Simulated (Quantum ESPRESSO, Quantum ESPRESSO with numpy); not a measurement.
# Band extrema and thermoelectric coefficients of SnS2 (Berndtite-2T), part 2 of 2

Wanted: the gap, valleys, effective masses and constant-relaxation-time transport of SnS2 (Berndtite-2T).

Quantum ESPRESSO 7.5; DFT PBEsol, scalar-relativistic, plane waves, PseudoDojo norm-conserving pseudopotentials.

So far. Step 3 (Ground state): At this level the gap is 1.28 eV on the k-mesh of the self-consistent run, which can miss the band edges. Step 7 (Curvature at the band edges): The refined gap is 1.271 eV, 14 meV under the value on the ground-state mesh, which misses an extremum.

The database entry behind the starting cell differs from later determinations by our own check (c about 0.5 % short), so it need not match the best structure at ambient conditions.

## 8. Transport from the interpolated bands

The bands are interpolated by star functions and summed on a fine mesh. With rigid bands and one relaxation time τ, the Seebeck coefficient is free of τ and the conductivities scale with it.

This step: DFT PBEsol, scalar-relativistic, plane waves, PseudoDojo norm-conserving pseudopotentials (Quantum ESPRESSO with numpy post-processing).

This step gave:

- hole density-of-states mass at 300 K: 4.49 m_e, all valleys
- electron density-of-states mass at 300 K: 1.52 m_e, all valleys; rough where light
- gap used: 1.271 eV

Rigid bands, constant relaxation time; rows that the mesh does not resolve are left out; y agrees with x. Transport, by row, the first 40 of 48 rows:

```
T (K)  doping (cm^-3, + holes)  mu - E_VBM (eV)  S x (uV/K)  S z (uV/K)  sigma/tau x (1/(Ω m s))  sigma/tau z (1/(Ω m s))  kappa_e/tau x (W/(m K s))  kappa_e/tau z (W/(m K s))  S² sigma/tau x (W/(m K² s))  S² sigma/tau z (W/(m K² s))  R_H, B along z (cm³/C)  Lorenz number (1e-8 V²/K²)  conductivity mass (m_e)  minority/majority carriers  mean S with tau ~ 1/DOS (uV/K)
  300                 -1.00e21            1.483       -48.8       -30.9                  7.08e19                  2.32e19                    4.90e14                    1.55e14                      1.69e11                      2.21e10                -0.00458                         2.3                    0.513                    3.00e-26                           -28.5
  300                 -3.00e20            1.366      -103.5       -80.2                  2.26e19                  1.04e19                    1.46e14                    6.05e13                      2.43e11                      6.66e10                 -0.0152                        2.11                    0.456                    8.90e-24                           -63.7
  300                 -1.00e20            1.308      -171.7      -151.6                  7.75e18                  4.07e18                    4.74e13                    2.12e13                      2.28e11                      9.36e10                 -0.0456                        1.98                    0.432                    2.60e-22                          -121.1
  300                 -3.00e19            1.265      -263.4      -245.5                  2.35e18                  1.30e18                    1.38e13                    6.38e12                      1.63e11                      7.81e10                  -0.152                        1.89                    0.423                    4.50e-21                          -208.8
  300                 -1.00e19            1.233      -354.3      -337.1                  7.86e17                  4.39e17                    4.55e12                    2.12e12                      9.87e10                      4.99e10                  -0.455                        1.86                     0.42                    4.70e-20                          -298.3
  300                 -3.00e18              1.2      -456.7      -439.7                  2.36e17                  1.33e17                    1.36e12                    6.35e11                      4.93e10                      2.56e10                   -1.52                        1.85                    0.419                    5.50e-19                          -400.1
  300                 -1.00e18            1.171        -551      -534.1                  7.88e16                  4.43e16                    4.53e11                    2.12e11                      2.39e10                      1.26e10                   -4.55                        1.84                    0.419                    5.00e-18                          -494.2
  300                 -1.00e17            1.112      -749.3      -732.4                  7.88e15                  4.43e15                    4.52e10                    2.12e10                       4.42e9                       2.38e9                   -45.5                        1.84                    0.419                    5.00e-16                          -692.4
  300                  1.00e17           0.2011       882.2       826.3                  9.96e14                  7.20e15                     6.99e9                    2.65e10                       7.76e8                       4.92e9                      53                        1.47                    0.919                    5.00e-16                           813.1
  300                  1.00e18           0.1415       683.9       627.9                  9.97e15                  7.20e16                    6.99e10                    2.65e11                       4.66e9                      2.84e10                    5.31                        1.47                     0.92                    5.00e-18                           614.7
  300                  3.00e18            0.113       589.3       533.2                  2.99e16                  2.16e17                    2.10e11                    7.96e11                      1.04e10                      6.14e10                    1.77                        1.47                     0.92                    5.60e-19                             520
  300                  1.00e19           0.0815       485.8       429.5                  9.98e16                  7.17e17                    7.02e11                    2.66e12                      2.36e10                      1.32e11                   0.532                        1.48                    0.922                    4.90e-20                           416.3
  300                  3.00e19           0.0522       391.8         335                  3.01e17                  2.13e18                    2.13e12                    8.02e12                      4.62e10                      2.39e11                   0.179                         1.5                    0.927                    5.30e-21                           321.7
  300                  1.00e20           0.0176       290.8       231.8                  1.02e18                  6.90e18                    7.39e12                    2.72e13                      8.59e10                      3.71e11                  0.0551                        1.57                    0.946                    4.20e-22                           218.5
  300                  3.00e20           -0.021       204.7       140.4                  3.18e18                  1.89e19                    2.46e13                    8.40e13                      1.33e11                      3.73e11                  0.0198                        1.76                        1                    3.10e-23                           126.1
  300                  1.00e21          -0.0866       138.5        59.1                  1.24e19                  4.58e19                    1.05e14                    2.71e14                      2.37e11                      1.60e11                 0.00774                        2.28                      1.2                    7.40e-25                            39.2
  600                 -1.00e21            1.472       -92.8       -58.5                  6.92e19                  2.13e19                    8.68e14                    2.29e14                      5.97e11                      7.30e10                -0.00462                        2.05                    0.529                    2.60e-13                           -56.5
  600                 -3.00e20            1.342      -170.9      -137.3                  2.20e19                  8.77e18                    2.53e14                    8.16e13                      6.41e11                      1.65e11                 -0.0153                        1.86                    0.482                    1.10e-11                          -122.7
  600                 -1.00e20            1.264      -255.5      -222.7                  7.45e18                  3.28e18                    8.33e13                    2.82e13                      4.86e11                      1.62e11                 -0.0458                        1.79                    0.465                    1.50e-10                          -200.4
  600                 -3.00e19            1.193      -355.1        -323                  2.25e18                  1.02e18                    2.48e13                    8.54e12                      2.84e11                      1.07e11                  -0.153                        1.76                    0.459                     1.90e-9                          -297.4
  600                 -1.00e19            1.134      -448.5      -416.6                  7.52e17                  3.46e17                    8.26e12                    2.85e12                      1.51e11                      6.01e10                  -0.457                        1.75                    0.457                     1.80e-8                            -390
  600                 -3.00e18            1.071      -551.9        -520                  2.26e17                  1.04e17                    2.48e12                    8.57e11                      6.87e10                      2.82e10                   -1.52                        1.74                    0.456                     2.00e-7                            -493
  600                 -1.00e18            1.014      -646.4      -614.6                  7.53e16                  3.48e16                    8.26e11                    2.86e11                      3.14e10                      1.31e10                   -4.57                        1.74                    0.456                     1.80e-6                          -587.5
  600                 -1.00e17            0.895      -844.7      -812.3                  7.53e15                  3.48e15                    8.36e10                    3.18e10                       5.37e9                       2.30e9                   -45.7                        1.79                    0.456                     1.80e-4                          -785.8
  600                  1.00e17           0.4504        1006       904.5                  1.31e15                  4.86e15                    2.57e10                    4.56e10                       1.33e9                       3.98e9                    79.8                        2.16                     1.13                     1.80e-4                           876.9
  600                  1.00e18           0.3313       810.6       706.4                  1.31e16                  4.86e16                    2.01e11                    4.33e11                       8.61e9                      2.42e10                    8.03                        1.86                     1.13                     1.80e-6                           682.2
  600                  3.00e18           0.2745       715.9       611.8                  3.94e16                  1.46e17                    6.03e11                    1.30e12                      2.02e10                      5.45e10                    2.68                        1.86                     1.13                     2.00e-7                           587.5
  600                  1.00e19            0.212       612.3       508.1                  1.31e17                  4.84e17                    2.01e12                    4.33e12                      4.92e10                      1.25e11                   0.804                        1.86                     1.13                     1.80e-8                           483.8
  600                  3.00e19           0.1545         518       413.8                  3.95e17                  1.44e18                    6.04e12                    1.30e13                      1.06e11                      2.47e11                   0.268                        1.87                     1.14                     2.00e-9                           389.4
  600                  1.00e20           0.0899       415.6       311.3                  1.33e18                  4.71e18                    2.03e13                    4.35e13                      2.30e11                      4.57e11                   0.081                         1.9                     1.15                    1.70e-10                           286.3
  600                  3.00e20           0.0266       324.6       220.7                  4.12e18                  1.33e19                    6.16e13                    1.32e14                      4.34e11                      6.47e11                  0.0274                        1.98                     1.18                    1.70e-11                           193.9
  600                  1.00e21          -0.0567       231.2       134.2                  1.51e19                  3.64e19                    2.11e14                    4.42e14                      8.08e11                      6.55e11                 0.00847                        2.16                     1.27                    1.00e-12                           101.5
  900                 -1.00e21            1.454      -127.3       -83.6                  6.70e19                  1.89e19                    1.15e15                    2.63e14                      1.09e12                      1.32e11                -0.00469                        1.86                    0.553                     8.60e-9                           -83.9
  900                 -3.00e20            1.303      -215.8        -174                  2.11e19                  7.39e18                    3.40e14                    8.76e13                      9.83e11                      2.24e11                 -0.0155                        1.72                    0.511                     2.00e-7                          -164.3
  900                 -1.00e20            1.201      -305.2      -264.1                  7.14e18                  2.68e18                    1.13e14                    3.01e13                      6.65e11                      1.87e11                 -0.0463                        1.67                    0.498                     2.20e-6                          -249.9
  900                 -3.00e19            1.101      -406.9      -366.1                  2.16e18                  8.31e17                    3.37e13                    9.18e12                      3.57e11                      1.11e11                  -0.154                        1.66                    0.493                     2.70e-5                          -350.1
  900                 -1.00e19            1.014      -500.9      -459.8                  7.20e17                  2.80e17                    1.13e13                    3.29e12                      1.81e11                      5.91e10                  -0.462                        1.68                    0.492                     2.50e-4                          -443.7
  900                 -3.00e18           0.9203      -603.2      -557.6                  2.17e17                  8.47e16                    3.79e12                    1.73e12                      7.88e10                      2.63e10                   -1.53                           2                    0.491                      0.0028                          -546.4
  900                 -1.00e18           0.8366      -687.5      -605.3                  7.42e16                  2.96e16                    2.35e12                    2.65e12                      3.50e10                      1.09e10                   -4.46                        4.59                    0.487                       0.024                          -635.4
  900                 -1.00e17           0.7159      -637.7         -84                  1.74e16                  1.02e16                    5.39e12                    6.91e12                       7.06e9                     71700000                   -16.5                        43.8                        -                        0.54                          -684.4
```

Mean of the diagonal. The Seebeck coefficient by p-type doping:

```
p-type doping (cm^-3)  300 K (μV/K)  600 K (μV/K)  900 K (μV/K)
               1.0e17           864           972          -106
               1.0e18           665           776           699
               3.0e18           571           681           727
               1.0e19           467           578           639
               3.0e19           373           483           546
               1.0e20           271           381           443
               3.0e20           183           290           351
               1.0e21           112           199           254
```

Table of density of states by energy, zero at the valence-band maximum; read off at these points:

```
energy (eV)  density of states (states/eV/cell)
      -1.50                                1.73
      -1.40                                1.82
      -1.30                                2.03
      -1.20                                2.29
      -1.10                                2.80
      -1.00                                3.00
      -0.90                                3.14
      -0.80                                3.17
      -0.70                                3.25
      -0.60                                3.73
      -0.50                                4.72
      -0.40                                5.50
      -0.36                                6.14
      -0.30                                3.94
      -0.20                                2.23
      -0.10                               0.998
       0.00                                0.26
       0.10                                   0
       0.20                                   0
       0.30                                   0
       0.40                                   0
       0.50                                   0
       0.60                                   0
       0.70                                   0
       0.80                                   0
       0.90                                   0
       1.00                                   0
       1.10                                   0
       1.20                                   0
       1.30                               0.147
       1.40                               0.408
       1.50                               0.528
       1.60                               0.657
       1.70                               0.743
       1.80                               0.878
       1.90                               0.891
       2.00                                1.36
       2.10                                1.52
       2.20                                1.44
       2.30                                1.41
       2.40                                1.55
       2.50                                1.46
       2.60                                1.78
       2.70                                2.30
```

The hot, lightly doped rows show conduction by both carriers. Its onset is set by the gap, which a semilocal level does not get right.

Settings: bands on 18×18×10 points, 1860 star functions (5 a point), sums on 99×99×50; no shift of the gap.

The thermal density-of-states mass of electrons, 1.5 mₑ, agrees with 1.4 mₑ from the curvature and the valley count.

## 9. Summary of results

```
gap                                                      : 1.271 eV, indirect
valence-band maximum                                     : Γ–K at 0.18
conduction-band minimum                                  : k = (0, 0.46, 0.32)
electron masses (mₑ)                                     : 0.226, 0.519, 0.722
electron valleys                                         : 6
hole masses (mₑ)                                         : 0.315, 3.21, 7.69
hole valleys                                             : 6
Seebeck coefficient at 300 K, n-type 1e19 cm⁻³ (x, y, z) : -354, -354, -337 µV/K
Seebeck coefficient at 300 K, p-type 1e19 cm⁻³ (x, y, z) : 486, 486, 430 µV/K
```

In words: SnS2 (Berndtite-2T) has an indirect gap of 1.27 eV at this level, from Γ–K at 0.18 to k = (0, 0.46, 0.32), with conductivity masses of 0.39 mₑ (from the curvature) for electrons and 0.83 mₑ for holes. The conduction valley is strongly anisotropic: its heaviest mass is 3.2 times its lightest. At 1e20 cm⁻³ and 300 K the power factor over τ is about equal for electrons and holes. At low doping and high temperature, carriers excited across this gap cut the Seebeck coefficient and raise the Lorenz number. Between 1e17 and 1e18 cm⁻³ the Seebeck coefficient of holes falls by 198 µV/K, the (k/e) ln 10 = 198 µV/K a decade of a non-degenerate gas. At 300 K and 1e18 cm⁻³ the holes give a Lorenz number of 1.47e-8 V²/K², against 1.86e-8 for one parabolic band: bands that are flat along one direction or narrow against kT pull it down (1.49e-8 in two dimensions). Semilocal functionals usually give gaps that are too small, and light masses that are too light along with them. Spin–orbit coupling is left out, which can shift and split bands of the heavier elements.

Wall times in the study that this comes from, which may hold more runs than are used here (Quantum ESPRESSO's pw.x, PBEsol, SnS2, 3 atoms, cutoff 72 Ry), all on 8 MPI ranks of Arm Neoverse V2, shared host:

| run | k-mesh | dense mesh | runs | wall time |
| --- | --- | --- | --- | --- |
| SCF | 6×6×4 | – | 1 | 3.9 s |
| SCF | 9×9×6 | – | 1 | 12 s |
| states at fixed density | 18×18×10 | 18×18×10 | 1 | 41 s |
| bands at fixed density | – | – | 3 | 8.1 to 43 s each |

Each time is that of one step. Some steps read the files of earlier runs, which need not all be listed here.

[Launcher and loader lines and one remark on files are left out of these logs.]

[Logs are printed without paths, hosts, clocks, repeated set-up lines and the standing remarks that a program may print on its own settings, such as how far it seeks lower states.]

[Hosts, paths, dates, database ids (printed as entryN), source tags and the programs' standing remarks are cut or masked in the printed files.]
